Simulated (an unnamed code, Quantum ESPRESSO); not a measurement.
# H4C (I-43m): third-order response, part 3 of 4

Which lines does H4C (I-43m) show in Raman and infrared spectra?

Quantum ESPRESSO 8.0 development, patched; DFT LDA, scalar-relativistic, plane waves, PseudoDojo norm-conserving pseudopotentials.

So far. Step 6 (Linear response at Γ): The acoustic modes at Γ come out as far as 1.6 cm⁻¹ from zero, where they should vanish, a small numerical error; the Born charges miss their sum rule by 2.3e-4 e, which is good. The relaxed cell has a = 4.219 Å (conventional setting).

## (7) Modes with the sum rule

A rigid shift of the crystal must cost nothing, but grids and finite bases break this; the acoustic sum rule is imposed before the matrix is diagonalised again. With Born charges the intensities follow, and the static dielectric tensor.

dynmat.in

```
&input
   fildyn = 'g.dyn'
   asr = 'crystal'
   fileig = 'dynmat.eig'
   lperm = .true.
/
```

Run with:

```bash
$ dynmat.x -in dynmat.in > dynmat.out
```

The log of the run:

```text
[banner, memory and clock lines left out]
Program DYNMAT v.8.0dev

     Reading Dynamical Matrix from file g.dyn
     ...Force constants read
     ...epsilon and Z* read
     ...Raman cross sections read
     Acoustic Sum Rule: || Z*(ASR) - Z*(orig)|| =    1.743859E-04
     Acoustic Sum Rule: ||dyn(ASR) - dyn(orig)||=    2.745798E-06
     A direction for q was not specified:TO-LO splitting will be absent

     Polarizability (A^3 units)
     multiply by 0.708947 for Clausius-Mossotti correction (not under assume_isolated = 'mt')
         3.679730   -0.000000   -0.000000
        -0.000000    3.679730    0.000000
        -0.000000   -0.000000    3.679730

     IR activities are in (D/A)^2/amu units
     Raman activities are in A^4/amu units
     multiply Raman by 0.252613 for Clausius-Mossotti correction (not under assume_isolated = 'mt')

# mode   [cm-1]    [THz]      IR          Raman   depol.fact
    1     -0.00   -0.0000    0.0000         0.0000    0.7500
    2     -0.00   -0.0000    0.0000         0.0000    0.7500
    3      0.00    0.0000    0.0000         0.0000    0.7500
    4    218.61    6.5537    0.0000         0.0000    0.3946
    5    218.61    6.5537    0.0000         0.0000    0.6823
    6    218.61    6.5537    0.0000         0.0000    0.1927
    7   1236.84   37.0795    0.8066         0.6510    0.7500
    8   1236.84   37.0795    0.8066         0.6510    0.7500
    9   1236.84   37.0795    0.8066         0.6510    0.7500
   10   1434.17   42.9954    0.0000         4.6941    0.7500
   11   1434.17   42.9954    0.0000         4.6941    0.7500
   12   2910.71   87.2610    0.0000       883.9379    0.0000
   13   3056.46   91.6303    0.0108       214.3246    0.7500
   14   3056.46   91.6303    0.0108       214.3246    0.7500
   15   3056.46   91.6303    0.0108       214.3246    0.7500

Electronic dielectric permittivity tensor (relative, adimensional)
         2.231627   -0.000000   -0.000000
        -0.000000    2.231627    0.000000
        -0.000000   -0.000000    2.231627

 ... with zone-center polar mode contributions
         2.261647    0.000000    0.000000
         0.000000    2.261647   -0.000000
         0.000000   -0.000000    2.261647

=      37.079483 [THz] =    1236.838404 [cm-1]
[end of the log left out, with the tail of the file of modes that dynmat.x writes under the same name]
```

Numbers from this step:

```
mean static dielectric constant : 2.262
```

Unit eigenvectors of the mass-weighted matrix after the sum rule; no LO-TO term. The modes at Γ (shares of kinetic energy by element, %):

| mode | frequency (cm⁻¹) | symmetry | H % | C % |
| --- | --- | --- | --- | --- |
| 1 | 0.0 | acoustic | 25 | 75 |
| 2 | 0.0 | acoustic | 25 | 75 |
| 3 | 0.0 | acoustic | 25 | 75 |
| 4 | 218.6 | T1 | 100 | 0 |
| 5 | 218.6 | T1 | 100 | 0 |
| 6 | 218.6 | T1 | 100 | 0 |
| 7 | 1236.8 | T2 | 84 | 16 |
| 8 | 1236.8 | T2 | 84 | 16 |
| 9 | 1236.8 | T2 | 84 | 16 |
| 10 | 1434.2 | E | 100 | 0 |
| 11 | 1434.2 | E | 100 | 0 |
| 12 | 2910.7 | A1 | 100 | 0 |
| 13 | 3056.5 | T2 | 91 | 9 |
| 14 | 3056.5 | T2 | 91 | 9 |
| 15 | 3056.5 | T2 | 91 | 9 |

Displacements in mode 6 (218.6 cm⁻¹), the largest set to 1:
```
H1   1.00 -0.72  0.28
H2   0.41  0.72 -0.31
H3  -1.00 -0.69  0.31
H4  -0.41  0.69 -0.28
C5   0.00  0.00  0.00
```

Displacements in mode 14 (3056.5 cm⁻¹), the largest set to 1:
```
H1   1.00  1.00 -0.93
H2   1.00 -1.00 -0.93
H3  -1.00  1.00 -0.93
H4  -1.00 -1.00 -0.93
C5   0.00  0.00  0.31
```

Degenerate modes summed, no LO-TO term. Lines of the infrared spectrum (strongest = 100):

| position (cm⁻¹) | lines merged | label | IR intensity, relative |
| --- | --- | --- | --- |
| 219 | 3 | T1 | 0.0 |
| 1237 | 3 | T2 | 100 |
| 1434 | 2 | E | 0.0 |
| 2911 | 1 | A1 | 0.0 |
| 3056 | 3 | T2 | 1.3 |

Degenerate modes summed. Lines of the Raman spectrum (strongest = 100):

| position (cm⁻¹) | lines merged | label | Raman activity, relative |
| --- | --- | --- | --- |
| 219 | 3 | T1 | 0.0 |
| 1237 | 3 | T2 | 0.2 |
| 1434 | 2 | E | 1.1 |
| 2911 | 1 | A1 | 100 |
| 3056 | 3 | T2 | 73 |

Static dielectric tensor (ions relaxed, fixed cell):

```
2.26 0.00 0.00
0.00 2.26 0.00
0.00 0.00 2.26
```

The rule moves no optical mode by more than 0.1 cm⁻¹.

## (8) Sum rules set otherwise: a sum rule for molecules or wires on a crystal

This rule also removes rotations, which suits molecules and not a crystal; it is tried to see the harm.

dynmat.in

```
&input
   fildyn = 'g.dyn'
   asr = 'zero-dim'
   fileig = 'dynmat.eig'
   lperm = .true.
/
```

Run with:

```bash
$ dynmat.x -in dynmat.in > dynmat.out
```

The log of the run:

```text
[banner, memory and clock lines left out]
Program DYNMAT v.8.0dev

     Reading Dynamical Matrix from file g.dyn
     ...Force constants read
     ...epsilon and Z* read
     ...Raman cross sections read
     For the rotational sum rules    2 atoms are taken in another cell, next to their neighbours
     Acoustic Sum Rule: || Z*(ASR) - Z*(orig)|| =    1.743859E-04
     Acoustic Sum Rule: ||dyn(ASR) - dyn(orig)||=    6.314919E-03
     Message from routine dynmat:
     WARNING: the charges keep any dipole. Ignore the strengths of the modes set to zero; with q typed a rigid rotation may get a frequency
     A direction for q was not specified:TO-LO splitting will be absent

     Polarizability (A^3 units)
     multiply by 0.708947 for Clausius-Mossotti correction (not under assume_isolated = 'mt')
         3.679730   -0.000000   -0.000000
        -0.000000    3.679730    0.000000
        -0.000000   -0.000000    3.679730

     IR activities are in (D/A)^2/amu units
     Raman activities are in A^4/amu units
     multiply Raman by 0.252613 for Clausius-Mossotti correction (not under assume_isolated = 'mt')

# mode   [cm-1]    [THz]      IR          Raman   depol.fact
    1      0.00    0.0000    0.0000         0.0000    0.7500
    2      0.00    0.0000    0.0000         0.0000    0.7500
    3      0.00    0.0000    0.0000         0.0000    0.7500
    4      0.00    0.0000    0.0000         0.0000    0.7500
    5      0.00    0.0000    0.0000         0.0000    0.7500
    6      0.00    0.0000    0.0000         0.0000    0.7500
    7   1236.84   37.0795    0.8066         0.6510    0.7500
    8   1236.84   37.0795    0.8066         0.6510    0.7500
    9   1236.84   37.0795    0.8066         0.6510    0.7500
   10   1434.17   42.9954    0.0000         4.6941    0.7500
   11   1434.17   42.9954    0.0000         4.6941    0.7500
   12   2910.71   87.2610    0.0000       883.9379    0.0000
   13   3056.46   91.6303    0.0108       214.3246    0.7500
   14   3056.46   91.6303    0.0108       214.3246    0.7500
   15   3056.46   91.6303    0.0108       214.3246    0.7500

Electronic dielectric permittivity tensor (relative, adimensional)
         2.231627   -0.000000   -0.000000
        -0.000000    2.231627    0.000000
        -0.000000   -0.000000    2.231627

 ... with zone-center polar mode contributions
         2.261647    0.000000    0.000000
         0.000000    2.261647   -0.000000
         0.000000   -0.000000    2.261647

  )
[end of the log left out, with the tail of the file of modes that dynmat.x writes under the same name]
```

The run ended normally, but on settings that are not sound.

The fault: a sum rule for molecules or wires on a crystal; 3 optical modes are projected out to zero frequency, as if they were rotations.

For a crystal the rule has to be 'simple' or 'crystal'.

Zone-centre frequencies as printed; negative means imaginary. Modes:

| mode | frequency (cm⁻¹) |
| --- | --- |
| 1 | 0 |
| 2 | 0 |
| 3 | 0 |
| 4 | 0 |
| 5 | 0 |
| 6 | 0 |
| 7 | 1237 |
| 8 | 1237 |
| 9 | 1237 |
| 10 | 1434 |
| 11 | 1434 |
| 12 | 2911 |
| 13 | 3056 |
| 14 | 3056 |
| 15 | 3056 |

## (9) Sum rules set otherwise (asr no)

Without the rule the raw error of the acoustic modes shows.

dynmat.in

```
&input
   fildyn = 'g.dyn'
   asr = 'no'
   fileig = 'dynmat.eig'
   lperm = .true.
/
```

Run with:

```bash
$ dynmat.x -in dynmat.in > dynmat.out
```

The log of the run:

```text
[banner, memory and clock lines left out]
Program DYNMAT v.8.0dev

     Reading Dynamical Matrix from file g.dyn
     ...Force constants read
     ...epsilon and Z* read
     ...Raman cross sections read
     A direction for q was not specified:TO-LO splitting will be absent

     Polarizability (A^3 units)
     multiply by 0.708947 for Clausius-Mossotti correction (not under assume_isolated = 'mt')
         3.679730   -0.000000   -0.000000
        -0.000000    3.679730    0.000000
        -0.000000   -0.000000    3.679730

     IR activities are in (D/A)^2/amu units
     Raman activities are in A^4/amu units
     multiply Raman by 0.252613 for Clausius-Mossotti correction (not under assume_isolated = 'mt')

# mode   [cm-1]    [THz]      IR          Raman   depol.fact
    1     -1.64   -0.0491    0.0000         0.0000    0.7500
    2     -1.64   -0.0491    0.0000         0.0000    0.7500
    3     -1.64   -0.0491    0.0000         0.0000    0.7500
    4    218.61    6.5537    0.0000         0.0000    0.5494
    5    218.61    6.5537    0.0000         0.0000    0.1319
    6    218.61    6.5537    0.0000         0.0000    0.0309
    7   1236.84   37.0795    0.8071         0.6510    0.7500
    8   1236.84   37.0795    0.8071         0.6510    0.7500
    9   1236.84   37.0795    0.8071         0.6510    0.7500
   10   1434.17   42.9954    0.0000         4.6941    0.7500
   11   1434.17   42.9954    0.0000         4.6941    0.7500
   12   2910.71   87.2610    0.0000       883.9379    0.0000
   13   3056.46   91.6303    0.0109       214.3246    0.7500
   14   3056.46   91.6303    0.0109       214.3246    0.7500
   15   3056.46   91.6303    0.0109       214.3246    0.7500

Electronic dielectric permittivity tensor (relative, adimensional)
         2.231627   -0.000000   -0.000000
        -0.000000    2.231627    0.000000
        -0.000000   -0.000000    2.231627

 ... with zone-center polar mode contributions
         2.261665   -0.000000    0.000000
        -0.000000    2.261665    0.000000
         0.000000    0.000000    2.261665

[end of the log left out, with the tail of the file of modes that dynmat.x writes under the same name]
```

Zone-centre frequencies as printed; negative means imaginary. Modes:

| mode | frequency (cm⁻¹) |
| --- | --- |
| 1 | -1.64 |
| 2 | -1.64 |
| 3 | -1.64 |
| 4 | 218.6 |
| 5 | 218.6 |
| 6 | 218.6 |
| 7 | 1237 |
| 8 | 1237 |
| 9 | 1237 |
| 10 | 1434 |
| 11 | 1434 |
| 12 | 2911 |
| 13 | 3056 |
| 14 | 3056 |
| 15 | 3056 |

Against the first rule no mode moves by more than 1.7 cm⁻¹.

## (10) The LO-TO splitting (1 0 0)

A longitudinal polar mode sets up a macroscopic field that stiffens it; the term hangs on the direction from which q goes to zero.

dynmat.in

```
&input
   fildyn = 'g.dyn'
   asr = 'crystal'
   fileig = 'dynmat.eig'
   q(1) = 1.0
   q(2) = 0.0
   q(3) = 0.0
/
```

Run with:

```bash
$ dynmat.x -in dynmat.in > dynmat.out
```

The log of the run:

```text
[banner, memory and clock lines left out]
Program DYNMAT v.8.0dev

     Reading Dynamical Matrix from file g.dyn
     ...Force constants read
     ...epsilon and Z* read
     ...Raman cross sections read
     Acoustic Sum Rule: || Z*(ASR) - Z*(orig)|| =    1.743859E-04
     Acoustic Sum Rule: ||dyn(ASR) - dyn(orig)||=    2.745798E-06

     Polarizability (A^3 units)
     multiply by 0.708947 for Clausius-Mossotti correction (not under assume_isolated = 'mt')
         3.679730   -0.000000   -0.000000
        -0.000000    3.679730    0.000000
        -0.000000   -0.000000    3.679730

     IR activities are in (D/A)^2/amu units
     Raman activities are in A^4/amu units
     multiply Raman by 0.252613 for Clausius-Mossotti correction (not under assume_isolated = 'mt')

# mode   [cm-1]    [THz]      IR          Raman   depol.fact
    1     -0.00   -0.0000    0.0000         0.0000    0.7500
    2      0.00    0.0000    0.0000         0.0000    0.7500
    3      0.00    0.0000    0.0000         0.0000    0.7500
    4    218.61    6.5537    0.0000         0.0000    0.3208
    5    218.61    6.5537    0.0000         0.0000    0.1697
    6    218.61    6.5537    0.0000         0.0000    0.5894
    7   1236.84   37.0795    0.8066         0.6510    0.7500
    8   1236.84   37.0795    0.8066         0.6510    0.7500
    9   1245.11   37.3275    0.8066         0.6438    0.7500
   10   1434.17   42.9954    0.0000         4.6941    0.7500
   11   1434.17   42.9954    0.0000         4.6941    0.7500
   12   2910.71   87.2610    0.0000       883.9379    0.0000
   13   3056.46   91.6303    0.0108       214.3246    0.7500
   14   3056.46   91.6303    0.0108       214.3246    0.7500
   15   3056.50   91.6316    0.0109       214.3318    0.7500

   37.079483 [THz] =    1236.838404 [cm-1]
[end of the log left out, with the tail of the file of modes that dynmat.x writes under the same name]
```

Numbers from this step:

```
highest mode moved by the LO-TO term : 1245 cm⁻¹
```

Zone-centre frequencies as printed; negative means imaginary. Modes:

| mode | frequency (cm⁻¹) |
| --- | --- |
| 1 | 0 |
| 2 | 0 |
| 3 | 0 |
| 4 | 218.6 |
| 5 | 218.6 |
| 6 | 218.6 |
| 7 | 1237 |
| 8 | 1237 |
| 9 | 1245 |
| 10 | 1434 |
| 11 | 1434 |
| 12 | 2911 |
| 13 | 3056 |
| 14 | 3056 |
| 15 | 3056 |

The field moves one mode, from 1237 to 1245 cm⁻¹; the others stay.

(Part 3 of 4 ends here.)

[Host names and launcher messages were left out of these logs when they were recorded.]

[Logs are printed without paths, hosts, clocks, repeated set-up lines and the standing remarks that a program may print on its own settings, such as how far it seeks lower states.]

[Hosts, paths, dates, database ids (printed as entryN), source tags and the programs' standing remarks are cut or masked in the printed files.]
